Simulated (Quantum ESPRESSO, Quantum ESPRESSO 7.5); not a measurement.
**Work-function anisotropy of Ag**

Which face of Ag holds its electrons most tightly, and does packing explain the order?

Main program and level: Quantum ESPRESSO 7.5; plane-wave DFT, PBE, PseudoDojo norm-conserving pseudopotentials (geometry by pw.x at PBE, GBRV ultrasoft).

**Measured values to reproduce.**

For Ag (clean single-crystal faces), “Anisotropic work function of elemental crystals” (2019, arxiv:1902.07811) quotes earlier work: work function of (111) (clean (111) face) 4.53 eV; work function of (100) (clean (100) face) 4.36 eV; work function of (110) (clean (110) face) 4.1 eV.

This is a report of a sequence of runs, with most program output left out.

## (1) The structure

The cell holds 5 atoms: 5 Ag. Cell: a = 2.892 Å, b = 2.892 Å, c = 25.445 Å, α = 90.0°, β = 90.0°, γ = 60.0°. It derives from Ag. Vacuum lies along c.

## (2) Relaxing the ions of (111), PBE

BFGS moves the free atoms until their forces fall under forc_conv_thr; those flagged 0 0 0 are held.

111.relax.in reads:

```
&control
  prefix = '111.relax'
  outdir = './out'
  pseudo_dir = './pseudo'
  nstep = 40
  forc_conv_thr = 0.001
  calculation = 'relax'
/
&system
  ibrav = 0
  nat = 5
  ntyp = 1
  ecutwfc = 40
  ecutrho = 200
  occupations = 'smearing'
  smearing = 'mv'
  degauss = 0.02
/
&electrons
  conv_thr = 1e-07
  mixing_beta = 0.4
  electron_maxstep = 120
  mixing_mode = 'local-TF'
/
&ions
/
ATOMIC_SPECIES
  Ag  107.8682  ag_pbe_v1.4.uspp.F.UPF
CELL_PARAMETERS angstrom
  2.89206673505298 0.00000000000000 0.00000000000000
  1.44603336752649 2.50460326199580 0.00000000000000
  0.00000000000000 0.00000000000000 25.44545040394228
ATOMIC_POSITIONS crystal
  Ag  0.666666666700 0.666666666700 0.314398050457
  Ag  0.000000000000 0.000000000000 0.407199025229
  Ag  0.333333333300 0.333333333300 0.500000000000 0 0 0
  Ag  0.666666666700 0.666666666700 0.592800974771
  Ag  0.000000000000 0.000000000000 0.685601949543
K_POINTS automatic
  12 12 1 0 0 0
```

Launch:

```sh
OMP_NUM_THREADS=1 mpirun -n 4 pw.x -nk 4 -in 111.relax.in > 111.relax.out
```

Wall time 5.8 min (4 MPI ranks of Arm Neoverse V2, shared host); peak memory 0.59 GiB; 23 min of CPU time.

The steps of the relaxation:

```
step  energy less that of the first step (eV)  largest force (eV/Å)
   1                                   0.0000                0.1709
   2                                  -0.0012                0.1529
   3                                  -0.0024                0.1453
   4                                  -0.0040                0.1279
   5                                  -0.0060                0.1028
   6                                  -0.0083                0.0708
   7                                  -0.0104                0.1094
   8                                  -0.0118                0.1354
   9                                  -0.0128                0.1348
  10                                  -0.0143                0.1157
  11                                  -0.0164                0.0515
  12                                  -0.0169                0.0163
```

The atoms that moved most (Å):

```
atom     dx     dy      dz  length
 Ag1  0.000  0.000  -0.121   0.121
 Ag5  0.000  0.000   0.121   0.121
 Ag4  0.000  0.000   0.044   0.044
 Ag2  0.000  0.000  -0.044   0.044
```

Final coordinates:

```xyz
5
Lattice="2.8921 0.0000 0.0000 1.4460 2.5046 0.0000 0.0000 0.0000 25.4455" Properties=species:S:1:pos:R:3
Ag    2.8921    1.6697    7.8791
Ag    0.0000    0.0000   10.3170
Ag    1.4460    0.8349   12.7227
Ag    2.8921    1.6697   15.1285
Ag    0.0000    0.0000   17.5664
```

The relaxation lowers the energy by 3 meV an atom. On the free atoms the largest force ends at 0.016 eV/Å.

Read from the output:

| Quantity | Value |
| --- | --- |
| free energy | -20109.9417 eV |
| Fermi energy | 5.610 eV |

## (3) Self-consistent run of (111), PBE

Both faces of the slab are alike, so a plain periodic cell serves and symmetry is kept.

Level of this step: plane-wave DFT, PBE, PseudoDojo norm-conserving pseudopotentials (Quantum ESPRESSO 7.5).

111.pbe.in reads:

```
&control
  prefix = '111.pbe'
  outdir = './out'
  pseudo_dir = './pseudo'
  calculation = 'scf'
  tprnfor = .true.
/
&system
  ibrav = 0
  nat = 5
  ntyp = 1
  ecutwfc = 74
  ecutrho = 296
  occupations = 'smearing'
  smearing = 'mv'
  degauss = 0.02
/
&electrons
  conv_thr = 1e-07
  mixing_beta = 0.4
  electron_maxstep = 120
  mixing_mode = 'local-TF'
/
ATOMIC_SPECIES
  Ag  107.8682  Ag.dojo-sr-pbe-0.4.1-standard.upf
CELL_PARAMETERS angstrom
  2.89206673505298 0.00000000000000 0.00000000000000
  1.44603336752649 2.50460326199580 0.00000000000000
  0.00000000000000 0.00000000000000 25.44545040394228
ATOMIC_POSITIONS crystal
  Ag  0.666666666700 0.666666666700 0.309644946000
  Ag  0.000000000000 0.000000000000 0.405455511500
  Ag  0.333333333300 0.333333333300 0.500000000000
  Ag  0.666666666700 0.666666666700 0.594544488500
  Ag  0.000000000000 0.000000000000 0.690355054000
K_POINTS automatic
  12 12 1 0 0 0
```

Launch:

```sh
OMP_NUM_THREADS=1 mpirun -n 4 pw.x -nk 4 -in 111.pbe.in > 111.pbe.out
```

It took 71 s on 4 MPI ranks; peak memory 0.87 GiB.

Read from the output:

- free energy: -21090.6190 eV
- Fermi energy: 5.644 eV

## (4) Potential by pp.x of (111)

The vacuum level is read from the electrostatic potential (plot_num = 11), averaged over planes.

111.pbe.pot.in reads:

```
&inputpp
  prefix = '111.pbe'
  outdir = './out'
  filplot = '111.pbe.pot.dat'
  plot_num = 11
/
```

Launch:

```sh
OMP_NUM_THREADS=1 mpirun -n 4 pp.x -in 111.pbe.pot.in > 111.pbe.pot.out
```

Wall time 0.72 s (4 MPI ranks); peak memory 0.09 GiB; 2.5 s of CPU time.

Read from the output:

- work function of the upper face: 4.520 eV
- slope of the potential above: 2.37e-4 eV/Å
- upper vacuum line continued to the top atoms, over the Fermi level: 4.519 eV
- work function of the lower face: 4.520 eV
- slope of the potential below: -1.72e-4 eV/Å
- lower vacuum line continued to the bottom atoms, over the Fermi level: 4.519 eV

The potential energy, planar mean oscillates, so the rows of the table below give means over windows of 2.45 Å about each position, cut where the curve ends. Its maxima inside the range that stand out by 2 % of the span (Å: eV): 9.0: 1.14, 11.5: 1.07, 13.9: 1.07, 16.4: 1.14. Its minima: 7.9: -28.9, 10.3: -29.0, 12.7: -29.1, 15.2: -29.0, 17.5: -28.9.

Electrostatic potential energy of an electron; zero at the Fermi level. Table of potential energy, planar mean by z; means over each step:

```
z (Å)  potential energy, planar mean (eV)
 1.23                                4.52
 3.68                                4.52
 6.12                                2.53
 8.58                               -10.3
11.03                               -10.6
13.47                               -10.5
15.93                               -10.4
18.38                               -7.78
20.83                                4.48
23.28                                4.52
```

## (5) Ground state of (111), PBEsol

The same atoms under a second functional.

Level of this step: plane-wave DFT, PBEsol, PseudoDojo norm-conserving pseudopotentials (Quantum ESPRESSO 7.5).

111.pbesol.in, as its differences from the input of step 3:

```diff
@@ -1,3 +1,3 @@
 &control
-  prefix = '111.pbe'
+  prefix = '111.pbesol'
   outdir = './out'
@@ -24,3 +24,3 @@
 ATOMIC_SPECIES
-  Ag  107.8682  Ag.dojo-sr-pbe-0.4.1-standard.upf
+  Ag  107.8682  Ag.dojo-sr-pbesol-0.4.1-standard.upf
 CELL_PARAMETERS angstrom
```

Launch:

```sh
OMP_NUM_THREADS=1 mpirun -n 4 pw.x -nk 4 -in 111.pbesol.in > 111.pbesol.out
```

The job ended after 71 s (4 MPI ranks; peak memory 0.88 GiB).

This step gave:

```
free energy  : -21073.8611 eV
Fermi energy : 5.470 eV
```

## (6) Electrostatic potential of (111)

111.pbesol.pot.in reads:

```
&inputpp
  prefix = '111.pbesol'
  outdir = './out'
  filplot = '111.pbesol.pot.dat'
  plot_num = 11
/
```

Launch:

```sh
OMP_NUM_THREADS=1 mpirun -n 4 pp.x -in 111.pbesol.pot.in > 111.pbesol.pot.out
```

Wall time 0.71 s (4 MPI ranks); peak memory 0.11 GiB.

This step gave:

| Item | Value |
| --- | --- |
| work function of the upper face | 4.656 eV |
| slope of the potential above | 1.95e-4 eV/Å |
| upper vacuum line continued to the top atoms, over the Fermi level | 4.655 eV |
| work function of the lower face | 4.656 eV |
| slope of the potential below | -1.42e-4 eV/Å |
| lower vacuum line continued to the bottom atoms, over the Fermi level | 4.655 eV |

On (111) the work function under PBEsol lies +0.14 eV from PBE's.

## (7) Relaxing the ions of (100), PBE

Level of this step: plane-wave DFT, PBE, GBRV ultrasoft pseudopotentials (Quantum ESPRESSO 7.5).

100.relax.in reads:

```
&control
  prefix = '100.relax'
  outdir = './out'
  pseudo_dir = './pseudo'
  nstep = 40
  forc_conv_thr = 0.001
  calculation = 'relax'
/
&system
  ibrav = 0
  nat = 5
  ntyp = 1
  ecutwfc = 40
  ecutrho = 200
  occupations = 'smearing'
  smearing = 'mv'
  degauss = 0.02
/
&electrons
  conv_thr = 1e-07
  mixing_beta = 0.4
  electron_maxstep = 120
  mixing_mode = 'local-TF'
/
&ions
/
ATOMIC_SPECIES
  Ag  107.8682  ag_pbe_v1.4.uspp.F.UPF
CELL_PARAMETERS angstrom
  2.89206673505298 0.00000000000000 0.00000000000000
  0.00000000000000 2.89206673505298 0.00000000000000
  0.00000000000000 0.00000000000000 24.18000000000000
ATOMIC_POSITIONS crystal
  Ag  0.000000000000 0.000000000000 0.330851943755
  Ag  0.500000000000 0.500000000000 0.415425971878
  Ag  0.000000000000 0.000000000000 0.500000000000 0 0 0
  Ag  0.500000000000 0.500000000000 0.584574028122
  Ag  0.000000000000 0.000000000000 0.669148056245
K_POINTS automatic
  10 10 1 0 0 0
```

Launch:

```sh
OMP_NUM_THREADS=1 mpirun -n 4 pw.x -nk 4 -in 100.relax.in > 100.relax.out
```

Elapsed: 6.8 min, on 4 MPI ranks; peak memory 0.63 GiB; 27 min of CPU time.

The steps of the relaxation:

```
step  energy less that of the first step (eV)  largest force (eV/Å)
   1                                   0.0000                0.1223
   2                                  -0.0009                0.1107
   3                                  -0.0020                0.1016
   4                                  -0.0035                0.0970
   5                                  -0.0056                0.0978
   6                                  -0.0083                0.0963
   7                                  -0.0115                0.0900
   8                                  -0.0145                0.0784
   9                                  -0.0160                0.0694
  10                                  -0.0163                0.0659
  11                                  -0.0168                0.0482
  12                                  -0.0173                0.0090
```

The atoms that moved most (Å):

```
atom     dx     dy      dz  length
 Ag5  0.000  0.000   0.103   0.103
 Ag1  0.000  0.000  -0.103   0.103
 Ag4  0.000  0.000   0.072   0.072
 Ag2  0.000  0.000  -0.072   0.072
```

The relaxation lowers the energy by 3 meV an atom. On the free atoms the largest force ends at 0.009 eV/Å.

This step gave:

- free energy: -20109.7798 eV
- Fermi energy: 4.986 eV

## (8) Self-consistent run of (100), PBE

Level of this step: plane-wave DFT, PBE, PseudoDojo norm-conserving pseudopotentials (Quantum ESPRESSO 7.5).

100.pbe.in reads:

```
&control
  prefix = '100.pbe'
  outdir = './out'
  pseudo_dir = './pseudo'
  calculation = 'scf'
  tprnfor = .true.
/
&system
  ibrav = 0
  nat = 5
  ntyp = 1
  ecutwfc = 74
  ecutrho = 296
  occupations = 'smearing'
  smearing = 'mv'
  degauss = 0.02
/
&electrons
  conv_thr = 1e-07
  mixing_beta = 0.4
  electron_maxstep = 120
  mixing_mode = 'local-TF'
/
ATOMIC_SPECIES
  Ag  107.8682  Ag.dojo-sr-pbe-0.4.1-standard.upf
CELL_PARAMETERS angstrom
  2.89206673505298 0.00000000000000 0.00000000000000
  0.00000000000000 2.89206673505298 0.00000000000000
  0.00000000000000 0.00000000000000 24.18000000000000
ATOMIC_POSITIONS crystal
  Ag  0.000000000000 0.000000000000 0.326602437500
  Ag  0.500000000000 0.500000000000 0.412437775000
  Ag  0.000000000000 0.000000000000 0.500000000000
  Ag  0.500000000000 0.500000000000 0.587562225000
  Ag  0.000000000000 0.000000000000 0.673397562500
K_POINTS automatic
  10 10 1 0 0 0
```

Launch:

```sh
OMP_NUM_THREADS=1 mpirun -n 4 pw.x -nk 4 -in 100.pbe.in > 100.pbe.out
```

It took 83 s on 4 MPI ranks; peak memory 0.95 GiB; 5.5 min of CPU time.

This step gave:

* free energy: -21090.4563 eV
* Fermi energy: 5.019 eV

## (9) Potential by pp.x of (100)

100.pbe.pot.in reads:

```
&inputpp
  prefix = '100.pbe'
  outdir = './out'
  filplot = '100.pbe.pot.dat'
  plot_num = 11
/
```

Launch:

```sh
OMP_NUM_THREADS=1 mpirun -n 4 pp.x -in 100.pbe.pot.in > 100.pbe.pot.out
```

Wall time 0.72 s (4 MPI ranks); peak memory 0.12 GiB.

This step gave:

| Property | Result |
| --- | --- |
| work function of the upper face | 4.130 eV |
| slope of the potential above | 1.98e-4 eV/Å |
| upper vacuum line continued to the top atoms, over the Fermi level | 4.129 eV |
| work function of the lower face | 4.130 eV |
| slope of the potential below | -1.43e-4 eV/Å |
| lower vacuum line continued to the bottom atoms, over the Fermi level | 4.130 eV |

Electrostatic potential energy of an electron; zero at the Fermi level. The potential energy, planar mean by z:

```
z (Å)  potential energy, planar mean (eV)
  0.0                                4.13
  0.5                                4.13
  1.0                                4.13
  1.5                                4.13
  2.0                                4.13
  2.5                                4.13
  3.0                                4.13
  3.5                                4.13
  4.0                                4.13
  4.5                                4.12
  5.0                                4.11
  5.5                                4.05
  6.0                                3.84
  6.5                                3.08
  7.0                               0.117
  7.5                               -13.3
  8.0                               -23.6
  8.5                               -5.73
  9.0                              -0.772
  9.5                               -10.4
 10.0                               -24.7
 10.5                               -8.25
 11.0                              -0.373
 11.5                               -6.16
 12.0                               -24.0
 12.5                               -12.8
 13.0                              -0.823
 13.5                               -3.32
 14.0                               -21.1
 14.5                               -18.0
 15.0                               -2.16
 15.5                               -2.16
 16.0                               -18.2
 16.5                               -20.6
 17.0                               -2.62
 17.5                                2.44
 18.0                                3.67
 18.5                                4.00
 19.0                                4.09
 19.5                                4.12
 20.0                                4.13
 20.5                                4.13
 21.0                                4.13
 21.5                                4.13
 22.0                                4.13
 22.5                                4.13
 23.0                                4.13
 23.5                                4.13
 24.0                                4.13
```

## (10) Self-consistent run of (100), PBEsol

Level of this step: plane-wave DFT, PBEsol, PseudoDojo norm-conserving pseudopotentials (Quantum ESPRESSO 7.5).

100.pbesol.in, as its differences from the input of step 8:

```diff
@@ -1,3 +1,3 @@
 &control
-  prefix = '100.pbe'
+  prefix = '100.pbesol'
   outdir = './out'
@@ -24,3 +24,3 @@
 ATOMIC_SPECIES
-  Ag  107.8682  Ag.dojo-sr-pbe-0.4.1-standard.upf
+  Ag  107.8682  Ag.dojo-sr-pbesol-0.4.1-standard.upf
 CELL_PARAMETERS angstrom
```

Launch:

```sh
OMP_NUM_THREADS=1 mpirun -n 4 pw.x -nk 4 -in 100.pbesol.in > 100.pbesol.out
```

The job ended after 82 s (4 MPI ranks; peak memory 0.95 GiB).

This step gave:

| Property | Result |
| --- | --- |
| free energy | -21073.6252 eV |
| Fermi energy | 4.853 eV |

## (11) Potential by pp.x of (100)

100.pbesol.pot.in reads:

```
&inputpp
  prefix = '100.pbesol'
  outdir = './out'
  filplot = '100.pbesol.pot.dat'
  plot_num = 11
/
```

Launch:

```sh
OMP_NUM_THREADS=1 mpirun -n 4 pp.x -in 100.pbesol.pot.in > 100.pbesol.pot.out
```

Elapsed: 0.72 s, on 4 MPI ranks; peak memory 0.12 GiB.

Read from the output:

- work function of the upper face: 4.256 eV
- slope of the potential above: 1.62e-4 eV/Å
- upper vacuum line continued to the top atoms, over the Fermi level: 4.256 eV
- work function of the lower face: 4.256 eV
- slope of the potential below: -1.17e-4 eV/Å
- lower vacuum line continued to the bottom atoms, over the Fermi level: 4.256 eV

On (100) the work function under PBEsol lies +0.13 eV from PBE's.

## (12) Relaxing the ions of (110), PBE

Level of this step: plane-wave DFT, PBE, GBRV ultrasoft pseudopotentials (Quantum ESPRESSO 7.5).

System of this step: Ag(110), 7 layers. The cell holds 7 atoms: 7 Ag. Cell: a = 4.090 Å, b = 2.892 Å, c = 24.676 Å, α = 90.0°, β = 90.0°, γ = 90.0°. It derives from Ag. Vacuum lies along c.

110.relax.in reads:

```
&control
  prefix = '110.relax'
  outdir = './out'
  pseudo_dir = './pseudo'
  nstep = 40
  forc_conv_thr = 0.001
  calculation = 'relax'
/
&system
  ibrav = 0
  nat = 7
  ntyp = 1
  ecutwfc = 40
  ecutrho = 200
  occupations = 'smearing'
  smearing = 'mv'
  degauss = 0.02
/
&electrons
  conv_thr = 1e-07
  mixing_beta = 0.4
  electron_maxstep = 120
  mixing_mode = 'local-TF'
/
&ions
/
ATOMIC_SPECIES
  Ag  107.8682  ag_pbe_v1.4.uspp.F.UPF
CELL_PARAMETERS angstrom
  4.09000000000000 0.00000000000000 0.00000000000000
  0.00000000000000 2.89206673505298 0.00000000000000
  0.00000000000000 0.00000000000000 24.67620020515894
ATOMIC_POSITIONS crystal
  Ag  0.000000000000 0.000000000000 0.324199023087
  Ag  0.500000000000 0.500000000000 0.382799348724
  Ag  0.000000000000 0.000000000000 0.441399674362 0 0 0
  Ag  0.500000000000 0.500000000000 0.500000000000 0 0 0
  Ag  0.000000000000 0.000000000000 0.558600325638 0 0 0
  Ag  0.500000000000 0.500000000000 0.617200651276
  Ag  0.000000000000 0.000000000000 0.675800976913
K_POINTS automatic
  8 10 1 0 0 0
```

Launch:

```sh
OMP_NUM_THREADS=1 mpirun -n 4 pw.x -nk 4 -in 110.relax.in > 110.relax.out
```

Wall time 18 min (4 MPI ranks); peak memory 1.1 GiB; 72 min of CPU time.

Relaxation path:

```
step  energy less that of the first step (eV)  largest force (eV/Å)
   1                                   0.0000                0.3347
   2                                  -0.0046                0.3030
   3                                  -0.0091                0.2711
   4                                  -0.0148                0.2234
   5                                  -0.0212                0.1537
   6                                  -0.0263                0.0583
   7                                  -0.0272                0.0750
   8                                  -0.0274                0.0737
   9                                  -0.0279                0.0670
  10                                  -0.0284                0.0538
  11                                  -0.0290                0.0330
  12                                  -0.0294                0.0050
```

The atoms that moved most (Å):

```
atom     dx     dy      dz  length
 Ag2  0.000  0.000  -0.096   0.096
 Ag6  0.000  0.000   0.096   0.096
 Ag7  0.000  0.000   0.022   0.022
 Ag1  0.000  0.000  -0.022   0.022
```

The relaxation lowers the energy by 4 meV an atom. On the free atoms the largest force ends at 0.005 eV/Å.

Read from the output:

```
free energy  : -28153.5777 eV
Fermi energy : 4.661 eV
```

(Part 1 of 2 ends here.)

[Logs are printed without paths, hosts, clocks, repeated set-up lines and the standing remarks that a program may print on its own settings, such as how far it seeks lower states.]

[Hosts, paths, dates, database ids (printed as entryN), source tags and the programs' standing remarks are cut or masked in the printed files.]

[Maps of the electrostatic potential energy from the unnamed code leave out the sawtooth potential of an applied field or a dipole correction, so their vacuum need not be flat; planar profiles and work functions include it.]
